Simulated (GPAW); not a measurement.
Entries from a set of simulations; values are calculated unless marked as measured.

Dielectric function and optical constants of MgO (Periclase). Symmetry: Fm-3m, No. 225, cubic system. The conventional cell has a = 4.217 Å, b = 4.217 Å, c = 4.217 Å, α = 90.00°, β = 90.00°, γ = 90.00°. Nearest to Mg lie 6 O at 2.11 Å. Nearest to O lie 6 Mg at 2.11 Å. Farther neighbours and most contacts between anions are not listed. The calculation used DFT, PBE, plane-wave PAW (GPAW data sets), scalar-relativistic, RPA, optical limit in GPAW 26.7.0, with response mesh 14×14×14, line width 0.15 eV, local field cutoff 50 eV, cutoff 500 eV, RPA kernel. The electronic dielectric constant ε∞, mean over x, y and z (by symmetry where fewer were run) (RPA) is 3.04 and the main peak of Im epsilon, first axis is 11.0 eV. It took 1 run, 3.7 s in all on 1 thread of Intel Xeon Platinum 8559C (Emerald Rapids), shared host (the runs of this entry). At this level (PBE, RPA) MgO has ε∞ = 3.04 and n = 1.75 at 1550 nm, and Im ε peaks at 11.0 eV. Local fields change the static value along x from 3.17 to 3.04 (-4 %). The database entry behind the starting cell differs from later determinations by our own check (about 0.1 % long). In this version of GPAW the matrix elements of the optical limit are incomplete, which can lower ε − 1 by up to a tenth where first-row anions or d states rule, and shift it by more in d metals. Excitons and phonon-assisted transitions are missing; PBE gaps are as a rule too small, which pulls the onset down and ε∞ up. Distinct maxima of Im ε, read by a parabola through the highest points, lie at 8.91 eV (3.5), 9.37 eV (3.1), 10.16 eV (3.2) and 11.04 eV (4.6).

```xyz
2
Lattice="0.0000 2.1085 2.1085 2.1085 0.0000 2.1085 2.1085 2.1085 0.0000" Properties=species:S:1:pos:R:3 pbc="T T T"
Mg    0.0000    0.0000    0.0000
O     2.1085    2.1085    2.1085
```

[Machine, clock and banner lines and Python warnings are left out of the logs.]

[Logs are printed without paths, hosts, clocks, repeated set-up lines and the standing remarks that a program may print on its own settings, such as how far it seeks lower states.]

[Hosts, paths, dates, database ids (printed as entryN), source tags and the programs' standing remarks are cut or masked in the printed files.]
